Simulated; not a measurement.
# The (100) face of CsCl-type HfRu (6-atom slab): surface electronic structure, part 2 of 3

Wanted: the bands by layer, the work function or ionisation potential, and valence spectra of the (100) face of CsCl-type HfRu (6-atom slab). Spin–orbit coupling is left out of the bands unless a step names it.

DFT, PBEsol, plane-wave PAW, default files, scalar-relativistic (the session's first sound run).

So far: The starting structure; Bands by layer.

### Step 2. Bands by layer (continued)

Peaks of A(k,E) at the labelled points: for each region the eleven nearest the zero at most, each over 6 % of that point's highest, and the highest may be left out; weight and spread sum the levels within three half widths or 0.3 eV, so near peaks share levels. Peaks of the spectral function, the first 40 of 120 rows:

```
point  weight on  E (eV)  A (1/eV)  weight near the peak  rms spread of levels (eV)
    M      total    -2.2     5.684                     4                      0.105
    M      total   -1.96     10.67                     4                      0.105
    M      total   -1.38     8.248                     2                          0
    M      total   -0.22     6.169                     3                      0.077
    M      total   -0.08     9.844                     4                       0.12
    M      total     0.1     6.895                     4                      0.129
    M      total    0.22     6.169                     4                      0.129
    M      total    0.54     4.776                     1                          0
    M      total    1.02     5.389                     2                      0.067
    M      total    1.12      5.33                     2                      0.067
    M        top   -4.54     1.113                 0.237                          0
    M        top   -3.76     1.753                 0.384                          0
    M        top   -3.26     7.903                 2.059                      0.052
    M        top   -2.02     2.333                 0.646                      0.042
    M        top   -1.38     4.208                 1.046                          0
    M        top   -0.24     4.455                 1.511                      0.078
    M        top    -0.1     3.089                 1.514                      0.079
    M        top    0.22     2.854                 1.165                      0.152
    M        top    0.54      1.31                 0.262                          0
    M     middle   -3.76     2.103                 0.492                          0
    M     middle   -3.26     2.575                 2.095                      0.113
    M     middle      -3     6.573                 2.095                      0.113
    M     middle   -2.02     2.071                 0.712                      0.086
    M     middle   -1.38     1.957                 0.472                          0
    M     middle   -0.08     4.564                 1.952                       0.09
    M     middle     0.1     4.886                 2.146                      0.105
    M     middle    0.54     2.362                 0.522                          0
    M     middle       1     1.218                 0.273                      0.005
    M     bottom   -3.28     2.235                 0.843                      0.136
    M     bottom      -3     1.531                 0.843                      0.136
    M     bottom    -2.2      4.21                 2.642                      0.119
    M     bottom   -1.96     6.987                 2.642                      0.119
    M     bottom   -1.38      2.08                 0.481                          0
    M     bottom   -0.08     2.191                 0.533                      0.026
    M     bottom    0.22     0.896                 0.687                      0.129
    M     bottom    0.54     1.102                 0.215                          0
    M     bottom    1.02     4.076                 1.723                      0.066
    M     bottom    1.14     4.765                 1.723                      0.066
    Γ      total    -1.9     9.747                     5                      0.132
    Γ      total    -1.8     7.952                     5                      0.132
```

The DOS has structure finer than the step of the table below, so its rows give means over 1 eV, whole bins alone (the curve runs from -30.0 to 1.43 eV). Peaks (eV: height): total -12.5: 46.9, -11.8: 51.1, -11.5: 50.2, -1.9: 10.8; Hf 4f -12.5: 46.9, -11.8: 51.0, -11.5: 50.1; Ru 4d -3.8: 5.01, -3.0: 7.32, -1.9: 7.55, -0.7: 6.66; Hf 5d -3.9: 2.20, -3.0: 2.64, -0.2: 2.43, 0.8: 3.80; Hf 6s -4.6: 1.11, -3.9: 0.786, -1.6: 0.481, 1.1: 0.382.

* holds the states left over by the projection beside any projected weight of its own, shared among the starred shells. DOS against E, zero at the Fermi level; means over each step; 7 of 9 lines; values in states/eV/cell:

```
E (eV)    total    Hf 4f    Ru 4d    Hf 5d    Hf 6s    Ru 5s   Hf 6p*
   -14        0        0        0        0        0        0        0
   -13     4.32     4.32  0.00203   6.7e-4   1.4e-4   2.0e-4   3.0e-5
   -12     28.3     28.3   0.0179  0.00542  0.00118  0.00184   7.5e-4
   -11     9.34     9.33  0.00613  0.00164   3.6e-4   6.3e-4   3.0e-4
   -10        0        0        0        0        0        0        0
    -9        0        0        0        0        0        0        0
    -8  0.00870        0   2.2e-5   2.0e-5  0.00451  0.00406   6.7e-5
    -7    0.291        0  0.00222  0.00306    0.149    0.132  0.00391
    -6    0.664   8.7e-5   0.0310   0.0377    0.315    0.262   0.0130
    -5     2.86  0.00185     1.08    0.669    0.650    0.409   0.0312
    -4     6.43  0.00697     3.58     1.76    0.654    0.336   0.0619
    -3     7.75  0.00632     5.20     1.98   0.0735    0.361   0.0792
    -2     9.53  0.00918     6.63     2.05    0.279    0.347    0.121
    -1     5.75  0.00372     4.02     1.05    0.258    0.199    0.114
     0     5.39  0.00231     2.81     1.93    0.235    0.256   0.0775
```

Sums over each group's atoms; a table of it gives point samples, which can step over narrow peaks. Table of DOS of the group by E, zero at the Fermi level; 7 of 18 lines; values in states/eV:

```
E (eV)  layer 1: Hf 4f  other layers: Hf 4f  layer 3: Hf 4f  other layers: Ru 4d  layer 2: Ru 4d  middle: Ru 4d  layer 1: Hf 5d
   -14               0                    0               0                    0               0              0               0
   -12           0.680               0.0152            14.7               1.0e-5         0.00529        0.00612          8.3e-4
   -10               0                    0               0                    0               0              0               0
    -8               0                    0               0                    0               0              0               0
    -6               0                    0               0              0.00234          0.0128        0.00796          0.0116
    -4         0.00214              0.00206         0.00436                0.194            1.88           1.84           0.576
    -2         0.00213              0.00358         0.00459                 2.39            2.26           2.65           0.534
     0          5.3e-4               6.8e-4          6.7e-4                 1.11           0.589          0.309            1.46
```

This run's widths, added to any smearing of the DOS itself: Gaussian 0.6 eV, Lorentzian 0.1 eV plus 0.05 an eV of depth. Table of intensity by binding energy, zero at the Fermi level; values in % of the maximum within 13 eV:

```
binding energy (eV)  21.2 eV  150 eV  250 eV  1486.7 eV  9251.7 eV
                  0     33.6   0.622   0.879       2.23       12.0
                  2     98.7    2.29    3.93       7.34       31.2
                  4     71.9    1.91    2.90       5.08       26.7
                  6     3.91   0.773   0.827       1.04       6.53
                  8    0.690    1.46    1.55       1.64       2.25
                 10    0.314    6.15    6.69       7.42       7.70
                 12        -    95.0    98.3       97.6       94.5
                 14        -    7.71    7.65       6.92       6.54
                 16        -    1.62    1.64       1.55       1.57
                 18        -   0.691   0.704      0.681      0.767
                 20        -   0.383   0.392      0.384      0.519
                 22        -   0.243   0.249      0.249      0.461
                 24        -   0.169   0.173      0.179      0.552
                 26        -   0.125   0.128      0.145      0.973
                 28        -   0.101   0.103      0.174       3.26
```

Maxima picked by a test of local sharpness, so broad peaks and shoulders can be missing; peaks within 0.45 eV of a curve's cut are left out. Valence peaks, by row:

```
photon energy (eV)  binding energy (eV)  height (% of the maximum within 13 eV)  main shell  its share (%)
              21.2                  2.8                                     100       Ru 4d           63.8
              21.2                 2.15                                   99.62       Ru 4d          65.28
              21.2                  0.5                                    54.6       Ru 4d          55.04
               150                12.25                                     100       Hf 4f          99.99
               250                 12.2                                     100       Hf 4f          99.99
              1487                 11.8                                     100       Hf 4f          99.97
              9252                11.75                                     100       Hf 4f           99.8
              9252                 3.95                                   26.75       Hf 5d          43.95
              9252                 1.95                                   31.28       Hf 5d           44.7
              9252                  0.5                                   19.78       Hf 5d          44.35
```

The planar mean, electrostatic potential oscillates, so the rows of the table below give means over windows of 1.62 Å about each position, cut where the curve ends. Its maxima inside the range that stand out by 2 % of the span (Å: eV): 7.8: -6.31, 9.4: -7.09, 11.0: -7.95, 12.7: -6.81, 14.3: -9.72. Its minima: 7.1: -15.5, 8.7: -10.9, 10.3: -16.7, 11.8: -11.2, 13.5: -17.1, 14.9: -11.6.

From the Fermi level. Planar mean, electrostatic potential against z; means over each step:

z (Å), planar mean, electrostatic potential (eV) and a bar from the least value:
```
     0.81        4.1 ##############################
     2.43        4.1 ##############################
     4.05        4.1 ##############################
     5.67        1.7 ##########################
     7.29      -10.7 ####
     8.91       -9.4 #######
    10.53      -12.3 ##
    12.15       -9.5 ######
    13.77      -13.2 
    15.39       -7.3 ##########
    17.01        3.0 ############################
    18.63        4.1 ##############################
    20.25        4.1 ##############################
    21.87        4.1 ##############################
```

Shapes are the site's partial DOS without matrix elements, which overweights lines from ligand s bands. The intensity by emission energy less the core level's binding energy, zero at the Fermi level; read off at these points; values in % of the unpolarised maximum:

```
emission energy less the core level's binding energy (eV)  Hf L-beta5  Ru L-beta2
                                                    -29.0        1.11       0.289
                                                    -28.0        1.19       0.305
                                                    -27.0        1.28       0.327
                                                    -26.0        1.39       0.353
                                                    -25.0        1.52       0.384
                                                    -24.0        1.66       0.420
                                                    -23.0        1.82       0.462
                                                    -22.0        2.02       0.511
                                                    -21.0        2.24       0.568
                                                    -20.0        2.51       0.635
                                                    -19.0        2.82       0.716
                                                    -18.0        3.20       0.813
                                                    -17.0        3.66       0.932
                                                    -16.0        4.23        1.08
                                                    -15.0        4.94        1.27
                                                    -14.0        5.85        1.52
                                                    -13.0        7.02        1.87
                                                    -12.0        8.56        2.33
                                                    -11.0        10.6        2.87
                                                    -10.0        13.6        3.63
                                                     -9.0        17.8        4.87
                                                     -8.0        24.3        6.98
                                                     -7.0        34.2        11.0
                                                     -6.0        49.2        19.6
                                                     -5.0        68.7        39.1
                                                     -4.0        87.7        67.5
                                                     -3.0        98.9        92.0
                                                     -2.6       100.0        98.0
                                                     -2.3        99.5        99.9
                                                     -2.0        97.8        99.0
                                                     -1.0        85.2        80.1
                                                      0.0        66.3        48.9
                                                      1.0        47.2        22.5
```

Sums over each group's atoms; left-over states aren't shared out by site; the window's lower edge cuts through Hf 5p, whose entries are artefacts of the cut. Site centres, by row:

```
       group  element  shell  occupied states  centre of occupied part (eV)  centre up to the window's top (eV)
     layer 1       Hf     6s           0.9583                         -3.45                              -2.748
     layer 1       Hf     5p          2.17e-4                        -29.97                              -29.97
     layer 1       Hf     5d            2.784                        -2.296                             -0.8886
     layer 1       Hf     4f               14                        -12.43                              -12.43
     layer 2       Ru     5s           0.7191                        -4.368                              -3.505
     layer 2       Ru     4d            7.344                        -3.056                              -2.513
     layer 3       Hf     6s           0.7626                          -4.5                              -3.978
     layer 3       Hf     5p          0.01457                        -29.97                              -29.97
     layer 3       Hf     5d            2.852                        -2.981                              -1.815
     layer 3       Hf     4f               14                        -11.77                              -11.77
      middle       Ru     5s           0.7013                        -4.144                              -3.488
      middle       Ru     4d            7.366                         -2.72                              -2.307
other layers       Hf     6s           0.7686                        -4.087                              -3.545
other layers       Hf     5p           0.8084                        -29.95                              -29.95
other layers       Hf     5d            2.807                        -2.489                              -1.803
other layers       Hf     4f               14                        -11.44                              -11.44
other layers       Ru     5s           0.7307                        -2.573                              -1.721
other layers       Ru     4d            7.412                         -1.37                              -1.085
```

The spectra weight each projected shell by its atomic cross section (Dirac–Hartree–Slater) and angular factor, for linear light with the analyser at 30° from the polarisation. Broadening, on top of any smearing of the DOS itself: a Gaussian of 0.6 eV and a Lorentzian of 0.1 eV plus 0.05 times the binding energy (full widths), Fermi edge at 300 K. Each atom is damped by exp[−depth/(λ cos θ)], θ = 45° from the normal, λ from the universal curve. Curves are cut 10 eV under the photon energy, above any shell that the free atom's threshold puts out of reach, or at the lower edge of the window: 10.6 eV at 21.2 eV, 30 eV at 150 eV, 30 eV at 250 eV, 30 eV at 1486.7 eV and 30 eV at 9251.7 eV. A star in tables and legends marks shells that hold the states left over by the projection (0.6 % of the filled ones), a stand-in for orbitals that the files don't project on. Dipole terms alone, which is rough above 3 keV; no background, satellites or final-state effects.

How the area divides among the shells (%):

```
shell  21.2 eV  150 eV  250 eV  1486.7 eV  9251.7 eV
Hf 6s      0.0     0.1     0.1        0.2        6.1
Hf 5p      0.0     0.0     0.0        0.3        6.8
Hf 5d     40.7     0.4     0.1        2.7       16.1
Hf 4f      0.0    96.3    94.1       88.7       55.5
Ru 5s      0.1     0.1     0.1        0.2        4.4
Ru 4d     59.0     3.0     5.6        7.9       10.7
```

The window's lower edge cuts through Hf 5p, so the shares at energies that reach it are artefacts of the cut.

Cross sections used, in Mb an electron:

```
shell  21.2 eV  150 eV  250 eV  1486.7 eV  9251.7 eV
Hf 6s    0.019  0.0051  0.0028     2.0e-4     7.6e-6
Hf 5p        -   0.038   0.021     0.0023     6.4e-5
Hf 5d      4.4  0.0071  0.0046     1.0e-3     7.9e-6
Hf 4f        -    0.50    0.41     0.0073     6.5e-6
Ru 5s    0.017  0.0090  0.0045     2.4e-4     6.5e-6
Ru 4d      3.8   0.047   0.050     0.0013     2.5e-6
```

Regions along c: top from 12.6 to 18.9 Å, middle from 9.4 to 12.6 Å, bottom from 3.0 to 9.4 Å.

States with weight above 0.08 nearest the zero at M of the zone, within the window kept, -7.5 to 1.7 eV (levels that the program groups as degenerate share a row):

```
E (eV)  weight, total  weight, top  weight, middle  weight, bottom
 -2.04           1.00         0.47            0.32            0.20
 -1.96           2.00         0.16            0.28            1.56
 -1.39           2.00         1.05            0.47            0.48
 -0.24           1.00         0.99            0.01            0.00
 -0.08           2.00         0.53            0.95            0.52
  0.10           1.00         0.00            0.98            0.01
  0.23           1.00         0.64            0.21            0.15
  0.54           1.00         0.26            0.52            0.21
  1.00           1.00         0.00            0.27            0.72
  1.14           1.00         0.00            0.00            1.00
```

States with weight above 0.08 nearest the zero at Γ of the zone, within the window kept, -7.5 to 1.7 eV (levels that the program groups as degenerate share a row):

```
E (eV)  weight, total  weight, top  weight, middle  weight, bottom
 -1.78           1.00         0.84            0.15            0.01
 -1.62           2.00         0.04            1.75            0.21
 -1.24           1.00         0.12            0.81            0.07
 -0.59           1.00         0.51            0.37            0.11
 -0.45           2.00         0.00            0.02            1.98
 -0.15           1.00         0.82            0.03            0.14
  0.01           1.00         0.16            0.04            0.80
  0.17           1.00         0.00            0.03            0.97
  0.77           1.00         0.43            0.18            0.38
  1.71           2.00         1.09            0.75            0.15
```

States with weight above 0.08 nearest the zero at X of the zone, within the window kept, -7.5 to 1.7 eV (levels that the program groups as degenerate share a row):

```
E (eV)  weight, total  weight, top  weight, middle  weight, bottom
 -0.84           1.00         0.28            0.39            0.33
 -0.78           1.00         0.00            0.07            0.93
 -0.54           1.00         0.05            0.19            0.77
 -0.46           1.00         0.39            0.21            0.40
 -0.29           1.00         0.38            0.37            0.25
  0.25           1.00         0.63            0.21            0.15
  0.51           1.00         0.58            0.41            0.02
  0.95           1.00         0.35            0.47            0.19
  1.11           1.00         0.13            0.25            0.62
  1.36           1.00         0.47            0.14            0.38
```

The largest force component on a free atom is 0.043 eV/Å, a little over the usual target of 0.03 eV/Å. At the Fermi level the DOS is 4.05 states/eV a cell, and on the broadened curves Ru 4d holds 45 % of the total there.

The run (SCF, states at listed k-points and DOS, PBEsol, HfRu, 6 atoms, k-mesh 12×12×1, cutoff 420 eV) took 9 s on 8 threads of Intel Xeon Platinum 8581C at 2.30GHz (Emerald Rapids), shared host.

[end of part 2 of 3]

[Logs are printed without paths, hosts, clocks, repeated set-up lines and the standing remarks that a program may print on its own settings, such as how far it seeks lower states.]

[Hosts, paths, dates, database ids (printed as entryN), source tags and the programs' standing remarks are cut or masked in the printed files.]

[Maps of the electrostatic potential energy from the program leave out the sawtooth potential of an applied field or a dipole correction, so their vacuum need not be flat; work functions include it.]
